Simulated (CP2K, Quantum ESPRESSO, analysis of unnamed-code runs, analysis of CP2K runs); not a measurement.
# RbCl (Fm-3m):V_Cl, a ladder of methods on one cell (CP2K), part 2 of 2

Question: at which Fermi levels does V_Cl in RbCl (Fm-3m) change its charge, and how much of the answer depends on the basis and the functional? The model is a cell of 64 host atoms with 1 Cl taken out.

CP2K 2026.2; CP2K Gaussian and plane waves DFT, PBEsol, SR-DZVP basis, GTH potentials; charged supercells in a uniform background, point-charge correction with alignment at far sites; energies and band edges count from a defect-free reference that was run again at each level.

So far. Step 2 (Band edges): The gap at this level is 4.72 eV.

### Step 3. Relaxing each charge state (continued)

Level of this step: CP2K Gaussian and plane waves DFT, PBEsol, SR-DZVP basis, GTH potentials; relaxation of all atoms of a defect supercell (CP2K).

Energies on the run's own zero. States near gap, by row:

| spin | k | band | energy (eV) | filled by count |
| --- | --- | --- | --- | --- |
| up | 0 | 249 | -0.3081 | 1 |
| up | 0 | 250 | -0.2477 | 1 |
| up | 0 | 251 | -0.2472 | 1 |
| up | 0 | 252 | -0.2471 | 1 |
| up | 0 | 253 | 3.776 | 1 |
| up | 0 | 254 | 4.748 | 0 |
| up | 0 | 255 | 5.624 | 0 |
| up | 0 | 256 | 5.626 | 0 |
| up | 0 | 257 | 5.627 | 0 |
| down | 0 | 248 | -0.3074 | 1 |
| down | 0 | 249 | -0.3067 | 1 |
| down | 0 | 250 | -0.2464 | 1 |
| down | 0 | 251 | -0.246 | 1 |
| down | 0 | 252 | -0.2459 | 1 |
| down | 0 | 253 | 4.197 | 0 |
| down | 0 | 254 | 4.978 | 0 |
| down | 0 | 255 | 5.72 | 0 |
| down | 0 | 256 | 5.721 | 0 |

The states that were run, at the zone centre alone, on 1 thread of Arm Neoverse V1, shared host:

| charge | moment (μB) | outcome | structures computed | largest displacement of a host atom from its site (Å) | lowest empty less highest filled level (eV) |
| --- | --- | --- | --- | --- | --- |
| −1 | 0 | converged | 4 | 0.04 | 0.80 |
| +1 | 0 | converged | 5 | 0.22 | 4.35 |
| 0 | 1 | converged | 4 | 0.08 | 0.42 |

Against the host's sites the lattice moves most at charge +1 (0.22 Å); the smallest move among the states is 0.04 Å.

### Step 4. Corrections and levels

A charged cell interacts with its images and the background. The point-charge term, screened by the static dielectric constant, takes that out, and the potential far from the defect is aligned with the host's. Chemical potentials: Cl (Cl2 molecule) and Rb (bcc), run alike.

By state, in eV; the first energy still holds the atoms taken out or put in:

| charge | moment (μB) | energy over the host, electrons at the valence top | point-charge term | potential shift at far sites | its spread | correction |
| --- | --- | --- | --- | --- | --- | --- |
| −1 | 0 | 414.660 | 0.286 | 0.016 | 0.017 | 0.270 |
| 0 | 1 | 410.310 | 0.000 | - | - | 0.000 |
| +1 | 0 | 406.283 | 0.286 | -0.076 | 0.030 | 0.210 |

Potentials at atomic sites for charge −1, some of the atoms; distances and the model charge refer to the site on which the defect was built:

| atom | distance from that site (Å) | potential less the host's (eV) | point-charge model (eV) |
| --- | --- | --- | --- |
| Rb25 | 3.309 | -0.070 | 0.264 |
| Cl21 | 4.684 | -0.071 | 0.048 |
| Cl29 | 4.707 | -0.069 | 0.045 |
| Rb2 | 5.687 | -0.077 | -0.038 |
| Rb57 | 5.718 | -0.072 | -0.040 |
| Rb17 | 7.381 | -0.067 | -0.071 |
| Rb20 | 7.394 | -0.069 | -0.071 |
| Cl6 | 8.092 | -0.087 | -0.107 |
| Cl63 | 8.109 | -0.087 | -0.107 |
| Cl7 | 9.350 | -0.097 | -0.118 |
| Rb51 | 9.917 | -0.097 | -0.140 |

Over the charge states the far sites scatter by a standard deviation of up to 0.03 eV about the model once its mean shift is taken off, which is the uncertainty of the alignment.

Limit set by the element alone; other compounds of these elements are not counted. Chemical potentials from the elements' reference states: Cl 0.00 eV, Rb -4.05 eV. Formation energy by charge state (Cl-rich; gap 4.72 eV):

| charge | at valence top (eV) | at conduction bottom (eV) | correction included (eV) |
| --- | --- | --- | --- |
| +1 | 0.49 | 5.21 | 0.21 |
| 0 | 4.31 | 4.31 | 0.00 |
| −1 | 8.93 | 4.21 | 0.27 |

| Fermi level (eV) | lowest formation energy (eV) |
| --- | --- |
| 0.00 | 0.49 |
| 0.43 | 0.92 |
| 0.86 | 1.35 |
| 1.29 | 1.78 |
| 1.71 | 2.21 |
| 2.14 | 2.64 |
| 2.57 | 3.07 |
| 3.00 | 3.50 |
| 3.43 | 3.93 |
| 3.86 | 4.31 |
| 4.29 | 4.31 |
| 4.72 | 4.21 |

Limit set by the element alone; other compounds of these elements are not counted. Chemical potentials from the elements' reference states: Rb 0.00 eV, Cl -4.05 eV. Formation energy by charge state (Rb-rich; gap 4.72 eV):

| charge | at valence top (eV) | at conduction bottom (eV) | correction included (eV) |
| --- | --- | --- | --- |
| +1 | -3.56 | 1.16 | 0.21 |
| 0 | 0.26 | 0.26 | 0.00 |
| −1 | 4.88 | 0.16 | 0.27 |

Fermi level (eV), lowest formation energy (eV) and a bar from the least value:
```
     0.00      -3.56 
     0.43      -3.13 ###
     0.86      -2.70 #######
     1.29      -2.27 ##########
     1.71      -1.85 #############
     2.14      -1.42 #################
     2.57      -0.98 ####################
     3.00      -0.56 ########################
     3.43      -0.13 ###########################
     3.86       0.26 ##############################
     4.29       0.26 ##############################
     4.72       0.16 #############################
```

So at this level: (+1/0) at 3.82 eV (4.03 without the correction) and (0/−1) at 4.62 eV (4.35 without the correction), in a gap of 4.72 eV. At the zone centre alone a defect band is sampled at one point, which in cells of this size can move these levels by tenths of an eV or more.

### Step 5. CP2K, HSE06, UZH-DZVP, ADMM, with orbitals at the vacancy, Γ

PBEsol makes the gap too small and spreads bound carriers. HSE06 mixes in exact exchange, which the auxiliary density matrix method (ADMM) makes affordable here, with the basis and potentials made for hybrids (UZH-DZVP); a short PBE run supplies the starting orbitals and screens the integrals. The structures are kept, so only the electrons respond.

The input, defect.inp:

```
&GLOBAL
  PROJECT defect
  RUN_TYPE ENERGY
  PRINT_LEVEL LOW
&END GLOBAL
&FORCE_EVAL
  METHOD QS
  &DFT
    BASIS_SET_FILE_NAME BASIS_MOLOPT_UZH
    BASIS_SET_FILE_NAME BASIS_ADMM_UZH
    POTENTIAL_FILE_NAME POTENTIAL_UZH
    CHARGE 1
    &AUXILIARY_DENSITY_MATRIX_METHOD
      ADMM_TYPE ADMM2
      EXCH_CORRECTION_FUNC PBEX
    &END AUXILIARY_DENSITY_MATRIX_METHOD
    WFN_RESTART_FILE_NAME start-RESTART.wfn
    &MGRID
      CUTOFF 500
      REL_CUTOFF 45
      NGRIDS 5
    &END MGRID
    &QS
      METHOD GPW
      MIN_PAIR_LIST_RADIUS -1
      EPS_DEFAULT 1.0E-10
    &END QS
    &SCF
      SCF_GUESS RESTART
      EPS_SCF 1.0E-6
      MAX_SCF 16
      &OT ON
        MINIMIZER DIIS
        PRECONDITIONER FULL_SINGLE_INVERSE
        ENERGY_GAP 0.001
      &END OT
      &OUTER_SCF ON
        EPS_SCF 1.0E-6
        MAX_SCF 12
      &END OUTER_SCF
    &END SCF
    &XC
      &XC_FUNCTIONAL
        &HYB_GGA_XC_HSE06
        &END HYB_GGA_XC_HSE06
      &END XC_FUNCTIONAL
      &HF
        FRACTION 0.25
        &SCREENING
          EPS_SCHWARZ 1.0E-6
          SCREEN_ON_INITIAL_P T
        &END SCREENING
        &MEMORY
          MAX_MEMORY 1265
        &END MEMORY
        &INTERACTION_POTENTIAL
          POTENTIAL_TYPE SHORTRANGE
          OMEGA 0.11
        &END INTERACTION_POTENTIAL
      &END HF
    &END XC
    &PRINT
      &MULLIKEN ON
        &EACH
          QS_SCF 0
          GEO_OPT 0
          CELL_OPT 0
          MD 0
        &END EACH
        ADD_LAST NUMERIC
      &END MULLIKEN
      &MO_CUBES ON
        NHOMO 8
        NLUMO 5
        WRITE_CUBE F
        &EACH
          QS_SCF 0
          GEO_OPT 0
          CELL_OPT 0
          MD 0
        &END EACH
        ADD_LAST NUMERIC
      &END MO_CUBES
      &E_DENSITY_CUBE ON
        STRIDE 2 2 2
        &EACH
          QS_SCF 0
          GEO_OPT 0
          CELL_OPT 0
          MD 0
        &END EACH
        ADD_LAST NUMERIC
      &END E_DENSITY_CUBE
      &V_HARTREE_CUBE ON
        STRIDE 2 2 2
        &EACH
          QS_SCF 0
          GEO_OPT 0
          CELL_OPT 0
          MD 0
        &END EACH
        ADD_LAST NUMERIC
      &END V_HARTREE_CUBE
    &END PRINT
  &END DFT
  &SUBSYS
    &CELL
      A 13.2348292000 0.0000000000 0.0000000000
      B 0.0000000000 13.2348292000 0.0000000000
      C 0.0000000000 0.0000000000 13.2348292000
      PERIODIC XYZ
    &END CELL
    &COORD
      Rb  -0.0132170000 0.0068470000 -0.0007000000
      Rb  -0.0054380000 3.3055000000 3.3027200000
[... 9 atom lines left out ...]
      Rb  3.3203180000 3.1091120000 6.6137740000
[... 6 atom lines left out ...]
      Rb  3.3197260000 6.6170980000 3.0952710000
[... 5 atom lines left out ...]
      Rb  -0.1978390000 6.6204130000 6.6199460000
[... 1 atom line left out ...]
      Rb  3.3206320000 6.6082010000 10.1086770000
      Rb  3.3115300000 10.1207840000 6.6039910000
[... 27 atom lines left out ...]
      Rb  6.8045820000 6.6142240000 6.6132530000
[... 6 atom lines left out ...]
      Cl  9.9297390000 9.9088620000 9.9075170000
      Clg 3.3068964031 6.6161158406 6.6052862937
    &END COORD
    &KIND Clg
      ELEMENT Cl
      BASIS_SET DZVP-MOLOPT-PBE0-GTH-q7
      BASIS_SET AUX_FIT admm-dz-q7
      GHOST T
    &END KIND
    &KIND Rb
      BASIS_SET DZVP-MOLOPT-PBE0-GTH-q9
      POTENTIAL GTH-PBE0-q9
      BASIS_SET AUX_FIT admm-dz-q9
    &END KIND
    &KIND Cl
      BASIS_SET DZVP-MOLOPT-PBE0-GTH-q7
      POTENTIAL GTH-PBE0-q7
      BASIS_SET AUX_FIT admm-dz-q7
    &END KIND
    &PRINT
      &ATOMIC_COORDINATES ON
      &END ATOMIC_COORDINATES
      &CELL ON
      &END CELL
    &END PRINT
  &END SUBSYS
  &PRINT
    &FORCES ON
    &END FORCES
  &END PRINT
&END FORCE_EVAL
```

The input, start.inp:

```
&GLOBAL
  PROJECT start
  RUN_TYPE ENERGY
  PRINT_LEVEL LOW
&END GLOBAL
&FORCE_EVAL
  METHOD QS
  &DFT
    BASIS_SET_FILE_NAME BASIS_MOLOPT_UZH
    BASIS_SET_FILE_NAME BASIS_ADMM_UZH
    POTENTIAL_FILE_NAME POTENTIAL_UZH
    CHARGE 1
    &MGRID
      CUTOFF 500
      REL_CUTOFF 45
      NGRIDS 5
    &END MGRID
    &QS
      METHOD GPW
      EPS_DEFAULT 1.0E-10
    &END QS
    &SCF
      SCF_GUESS ATOMIC
      EPS_SCF 1.0E-4
      MAX_SCF 16
      &OT ON
        MINIMIZER DIIS
        PRECONDITIONER FULL_ALL
        ENERGY_GAP 0.001
      &END OT
      &OUTER_SCF ON
        EPS_SCF 1.0E-4
        MAX_SCF 12
      &END OUTER_SCF
    &END SCF
    &XC
      &XC_FUNCTIONAL PBE
      &END XC_FUNCTIONAL
    &END XC
    &PRINT
      &MULLIKEN ON
        &EACH
          QS_SCF 0
          GEO_OPT 0
          CELL_OPT 0
          MD 0
        &END EACH
        ADD_LAST NUMERIC
      &END MULLIKEN
      &MO_CUBES ON
        NHOMO 8
        NLUMO 5
        WRITE_CUBE F
        &EACH
          QS_SCF 0
          GEO_OPT 0
          CELL_OPT 0
          MD 0
        &END EACH
        ADD_LAST NUMERIC
      &END MO_CUBES
    &END PRINT
  &END DFT
  &SUBSYS
    &CELL
      A 13.2348292000 0.0000000000 0.0000000000
      B 0.0000000000 13.2348292000 0.0000000000
      C 0.0000000000 0.0000000000 13.2348292000
      PERIODIC XYZ
    &END CELL
    &COORD
      Rb  -0.0132170000 0.0068470000 -0.0007000000
      Rb  -0.0054380000 3.3055000000 3.3027200000
[... 9 atom lines left out ...]
      Rb  3.3203180000 3.1091120000 6.6137740000
[... 6 atom lines left out ...]
      Rb  3.3197260000 6.6170980000 3.0952710000
[... 5 atom lines left out ...]
      Rb  -0.1978390000 6.6204130000 6.6199460000
[... 1 atom line left out ...]
      Rb  3.3206320000 6.6082010000 10.1086770000
      Rb  3.3115300000 10.1207840000 6.6039910000
[... 27 atom lines left out ...]
      Rb  6.8045820000 6.6142240000 6.6132530000
[... 6 atom lines left out ...]
      Cl  9.9297390000 9.9088620000 9.9075170000
      Clg 3.3068964031 6.6161158406 6.6052862937
    &END COORD
    &KIND Clg
      ELEMENT Cl
      BASIS_SET DZVP-MOLOPT-PBE0-GTH-q7
      GHOST T
    &END KIND
    &KIND Rb
      BASIS_SET DZVP-MOLOPT-PBE0-GTH-q9
      POTENTIAL GTH-PBE0-q9
    &END KIND
    &KIND Cl
      BASIS_SET DZVP-MOLOPT-PBE0-GTH-q7
      POTENTIAL GTH-PBE0-q7
    &END KIND
    &PRINT
      &ATOMIC_COORDINATES ON
      &END ATOMIC_COORDINATES
      &CELL ON
      &END CELL
    &END PRINT
  &END SUBSYS
  &PRINT
    &FORCES ON
    &END FORCES
  &END PRINT
&END FORCE_EVAL
```

The run is started by

```bash
> OMP_NUM_THREADS=1 cp2k.psmp -i start.inp -o start.out
> OMP_NUM_THREADS=1 cp2k.psmp -i defect.inp -o defect.out
```

Numbers of over 12 decimals in the logs are rounded to 6 here.

Log:

```text
CP2K| version string:                                       CP2K version 2026.2
 CP2K| Input file name                                                defect.inp

[...]
GLOBAL| Basis set file name                                    BASIS_MOLOPT_UZH
 GLOBAL| Potential file name                                       POTENTIAL_UZH
[...]
GLOBAL| Project name                                                     defect
 GLOBAL| Run type                                                         ENERGY
[...]
GLOBAL| Total number of message passing processes                             1
 GLOBAL| Number of threads for this process                                    1
[...]
CELL| Volume [angstrom^3]:                                          2318.221999
 CELL| Vector a [angstrom]:      13.235     0.000     0.000   |a| =    13.234829
 CELL| Vector b [angstrom]:       0.000    13.235     0.000   |b| =    13.234829
 CELL| Vector c [angstrom]:       0.000     0.000    13.235   |c| =    13.234829
 CELL| Angle (b,c), alpha [degree]:                                    90.000000
 CELL| Angle (a,c), beta  [degree]:                                    90.000000
 CELL| Angle (a,b), gamma [degree]:                                    90.000000
 CELL| Numerically orthorhombic:                                             YES
 CELL| Periodicity                                                           XYZ

[...]
TOTAL NUMBERS AND MAXIMUM NUMBERS

  Total number of            - Atomic kinds:                                   3
                             - Atoms:                                         64
                             - Shell sets:                                    64
[...]
Hartree-Fock Exchange energy:                               -41.125237

  Total energy:                                             -1239.754582

  outer SCF iter =    1 RMS gradient =   0.47E-06 energy =      -1239.7545819026
  outer SCF loop converged in   1 iterations or    9 steps

 The electron density is written in Cube    file format to the file:

 defect-ELECTRON_DENSITY-1_0.cube

 !-----------------------------------------------------------------------------!
                     Mulliken Population Analysis

 #  Atom  Element  Kind  Atomic population                           Net charge
       1     Rb       1          8.259179                              0.740821
       2     Rb       1          8.263948                              0.736052
       3     Rb       1          8.252146                              0.747854
[...]
63     Cl       2          7.726993                             -0.726993
      64     Cl       3         -0.001484                              0.001484
 # Total charge                            504.000000                  1.000000

 !-----------------------------------------------------------------------------!

  Eigenvalues of the occupied subspace spin            1
 ---------------------------------------------
      -0.99240058     -0.99205102     -0.99201242     -0.99188326
      -0.99187048     -0.99184752     -0.98220457     -0.98209812
      -0.98208288     -0.98202029     -0.98201586     -0.98198640
[...]
-0.04417407     -0.04174288     -0.04171940     -0.04168500
 Fermi Energy [eV] :   -1.134307

  Using OT eigensolver for additional unoccupied orbitals spin            1
  Lowest Eigenvalues of the unoccupied subspace spin            1
 -----------------------------------------------------
 OT| Eigensolver reached convergence in 83 iterations
       0.16239710      0.19790418      0.22342748      0.22342971
       0.22343494

 HOMO - LUMO gap [eV] :    5.553356

 ENERGY| Total FORCE_EVAL ( QS ) energy [hartree]          -1239.754582
```

By state, in eV; the first energy still holds the atoms taken out or put in:

| charge | moment (μB) | energy over the host, electrons at the valence top | point-charge term | potential shift at far sites | its spread | correction |
| --- | --- | --- | --- | --- | --- | --- |
| −1 | 0 | 417.894 | 0.286 | -0.018 | 0.008 | 0.304 |
| 0 | 1 | 412.188 | 0.000 | - | - | 0.000 |
| +1 | 0 | 406.949 | 0.286 | -0.071 | 0.033 | 0.216 |

Against the first level the gap goes from 4.72 to 6.25 eV, and the level that moves most, (0/−1), from 4.62 to 6.01 eV; counted from the conduction bottom it moves by 0.14 eV, so it follows the conduction band more closely, by this count alone (no common zero is set between the two levels of method).

### Step 6. Side by side

Gap and levels in eV, each above its own valence top:

| level of method | gap | (+1/0) | (0/−1) | runs |
| --- | --- | --- | --- | --- |
| CP2K, PBEsol, SR-DZVP, with orbitals at the vacancy, Γ | 4.72 | 3.82 | 4.62 | relaxations |
| CP2K, HSE06, UZH-DZVP, ADMM, with orbitals at the vacancy, Γ | 6.25 | 5.02 | 6.01 | single points |

Formation energies in eV with the Fermi level at the valence top and the elements as references, each run at its own level:

| level of method | +1 | 0 | −1 |
| --- | --- | --- | --- |
| CP2K, PBEsol, SR-DZVP, with orbitals at the vacancy, Γ | 0.49 | 4.31 | 8.93 |
| CP2K, HSE06, UZH-DZVP, ADMM, with orbitals at the vacancy, Γ | -0.24 | 4.79 | 10.80 |

### Step 7. Outcome

| Quantity | Value |
| --- | --- |
| gap of the host (CP2K, PBEsol) | 4.72 eV |
| gap with HSE06 | 6.25 eV |
| level (plus 1/0), CP2K, PBEsol, SR-DZVP, with orbitals at the vacancy, Γ | 3.82 eV above the valence top |
| level (0/minus 1), CP2K, PBEsol, SR-DZVP, with orbitals at the vacancy, Γ | 4.62 eV above the valence top |
| level (plus 1/0), CP2K, HSE06, UZH-DZVP, ADMM, with orbitals at the vacancy, Γ | 5.02 eV above the valence top |
| level (0/minus 1), CP2K, HSE06, UZH-DZVP, ADMM, with orbitals at the vacancy, Γ | 6.01 eV above the valence top |

What this shows: At the level trusted most (CP2K, HSE06, UZH-DZVP, ADMM, with orbitals at the vacancy, Γ) the charge changes at 5.02 eV (+1/0) and 6.01 eV (0/−1) above the valence top, in a gap of 6.25 eV. HSE06, with its own basis and potentials, opens the gap by 1.53 eV, and the levels move by 1.21 to 1.39 eV against the valence top; a relaxation under the hybrid, not done here, would move them further. Runs with Quantum ESPRESSO plane-wave DFT, PBEsol, PseudoDojo 0.4.1 SR PBEsol standard potentials (one or more hit the time limit) were made too; they are left aside, since no levels on a mended reference were formed for them. CP2K warns that the screened exchange reaches further than half the cell and that total energies may suffer; neither this nor the small auxiliary basis was tested against a larger cell or plane waves, so the hybrid's gap and levels are rough. The formation energy turns negative for some Fermi levels (Rb-rich), which would push the Fermi level away from there. Only the charges −1, 0 and +1 were placed; others may be stable too. With its standard share of exact exchange, a screened hybrid still makes the gap of so wide-gap an insulator too small, which bears on the distance of the levels from both edges. Limits: sampling at the zone centre alone can move energies of charged and open-shell states by tenths of an eV or more in cells of this size; where a gas molecule sets a chemical potential or the host's formation energy, its binding is uncorrected.

[Logs are printed without paths, hosts, clocks, repeated set-up lines and the standing remarks that a program may print on its own settings, such as how far it seeks lower states.]

[Hosts, paths, dates, database ids (printed as entryN), source tags and the programs' standing remarks are cut or masked in the printed files.]

[For some hosts the program warned that the k-mesh of the response run may be too coarse for force constants and the static dielectric constant; such warnings are not shown here.]

[Charge tables in the logs are Mulliken or Hirshfeld populations, whose sizes and signs can differ; where basis functions stand at a vacancy, SIESTA counts their charge against the missing atom's valence.]

[In relaxation paths of CP2K, step 0 can be the structure after the first move, since the trajectory file begins there, and the last row can be the final structure solved once more.]

[This study's Quantum ESPRESSO runs used version 7.5.]
